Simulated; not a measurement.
# Pnnm (COD entry) AlH3: a series in atoms in the cell

Do the results settle as the cell grows, and how fast does the cost rise?

Computed with an electronic-structure code: Kohn-Sham DFT, PBE, PAW (set soft_2). Every run is a single point, with the atoms held where the recipe put them (cutoff of the plane-wave runs 420 eV, fixed occupations).

First member: Pnnm (COD entry) AlH3 (cell 5.381, 7.356, 5.775, 90, 90, 90), 4 x 3 x 3 conventional cells; ideal positions.

Last member: Pnnm (COD entry) AlH3 (cell 5.381, 7.356, 5.775, 90, 90, 90), 5 x 4 x 5 conventional cells; ideal positions.

The members:

| atoms in the cell | reduced formula | atoms | valence electrons | k-mesh | basis | density (g/cm³) |
| --- | --- | --- | --- | --- | --- | --- |
| 864 | AlH3 | 864 | 1296 | 1×1×1 | plane waves | 1.31 |
| 1152 | AlH3 | 1152 | 1728 | 1×1×1 | plane waves | 1.31 |
| 1440 | AlH3 | 1440 | 2160 | 1×1×1 | plane waves | 1.31 |
| 2400 | AlH3 | 2400 | 3600 | 1×1×1 | plane waves | 1.31 |

The input of the first member, without its atom lines; other members have their own cell and atoms, and may differ in mesh, basis and outputs:

```yaml
crystal:
  lattice:
    - [21.5224, 0.0, 0.0]
    - [0.0, 22.0665, 0.0]
    - [0.0, 0.0, 17.3253]
  atoms:
    [... 864 lines ...]
kpoints:
  mp_grid: { grid: [1, 1, 1] }
hamiltonian:
  xc: pbe
scf:
  occupations: { method: fixed }
output:
  forces: true
  stress: true
  populations: true
  dos:
    method: { smearing: { sigma: 0.1 } }
    de: 0.1
    projected: { site_lists: { Al: [Al], H: [H] } }
  eigenvalues: true
```

Results; charges are mean Löwdin charges in e:

| atoms in the cell | energy less the largest cell's (meV/atom) | pressure (GPa) | r.m.s. force (eV/Å) | gap (eV) | q(Al) | q(H) |
| --- | --- | --- | --- | --- | --- | --- |
| 864 | -0.2 | 0.182 | 0.361 | 3.11 | +0.70 | -0.21 |
| 1152 | 0.0 | 0.187 | 0.362 | 3.04 | +0.70 | -0.21 |
| 1440 | 0.0 | 0.187 | 0.362 | 3.19 | +0.70 | -0.21 |
| 2400 | 0.0 | 0.186 | 0.361 | 3.18 | +0.70 | -0.21 |

The gap is that between the highest filled and lowest empty Kohn-Sham level on the run's k-points, and semilocal functionals tend to put gaps under measured ones. The projection misses up to 0.018 e an atom, so the charges add up to more than the cell's charge.

Bonds in each cell, which the recipe sets and DFT didn't move; cutoffs follow each cell's own g(r) within set bounds (mean length in Å, and neighbours of the second kind about the first):

| atoms in the cell | Al-H length | Al-H count |
| --- | --- | --- |
| 864 | 1.737 | 6.00 |
| 1152 | 1.737 | 6.00 |
| 1440 | 1.737 | 6.00 |
| 2400 | 1.737 | 6.00 |

Cost on 1 × NVIDIA GB200 with 32 threads of Arm Neoverse V2, shared host:

| atoms in the cell | atoms | basis | k-mesh | SCF cycles | time | host memory (GiB) | planned on the GPU (GiB) | Δ force from the first basis (meV/Å) |
| --- | --- | --- | --- | --- | --- | --- | --- | --- |
| 864 | 864 | plane waves | 1×1×1 | 8 | 7 s | 3.1 | - | - |
| 864 | 864 | support functions | 1×1×1 | 12 | 5.2 s | 2.1 | 8 | 0.8 |
| 864 | 864 | support functions, truncated | 1×1×1 | 10 | 4.7 s | 2.1 | 9 | 0.83 |
| 1152 | 1152 | plane waves | 1×1×1 | 8 | 11 s | 4.8 | - | - |
| 1152 | 1152 | support functions | 1×1×1 | 11 | 6 s | 2.6 | 9.6 | 0.73 |
| 1152 | 1152 | support functions, truncated | 1×1×1 | 10 | 5.5 s | 2.6 | 11 | 0.76 |
| 1440 | 1440 | plane waves | 1×1×1 | 8 | 18 s | 6.9 | - | - |
| 1440 | 1440 | support functions | 1×1×1 | 11 | 7.9 s | 2.9 | 12 | 0.74 |
| 1440 | 1440 | support functions, truncated | 1×1×1 | 10 | 6.9 s | 2.8 | 14 | 0.76 |
| 2400 | 2400 | plane waves | 1×1×1 | 8 | 60 s | 17 | - | - |
| 2400 | 2400 | support functions | 1×1×1 | 11 | 14 s | 4.4 | 20 | 0.81 |
| 2400 | 2400 | support functions, truncated | 1×1×1 | 10 | 12 s | 4.4 | 26 | 0.80 |

Times include the outputs that each run asked for, on hosts shared with other jobs.

What the series shows: The energy per atom of the smallest cell lies 0.2 meV below that of the largest; what changes from cell to cell is the k-sampling. The two largest cells differ by 0.0 meV/atom. The gap is lowest at 1152 atoms (3.04 eV) and highest at 1440 atoms (3.19 eV); some meshes are coarse and needn't hold the band edges. The pressure goes from 0.18 GPa at 864 to 0.19 GPa at 2400 atoms. Support functions take 0.74 times the wall time of plane waves at 864 atoms and 0.23 times at 2400 (the times hold unlike extra outputs).

[Logs are printed without paths, hosts, clocks, repeated set-up lines and the standing remarks that a program may print on its own settings, such as how far it seeks lower states.]

[Hosts, paths, dates, database ids (printed as entryN), source tags and the programs' standing remarks are cut or masked in the printed files.]
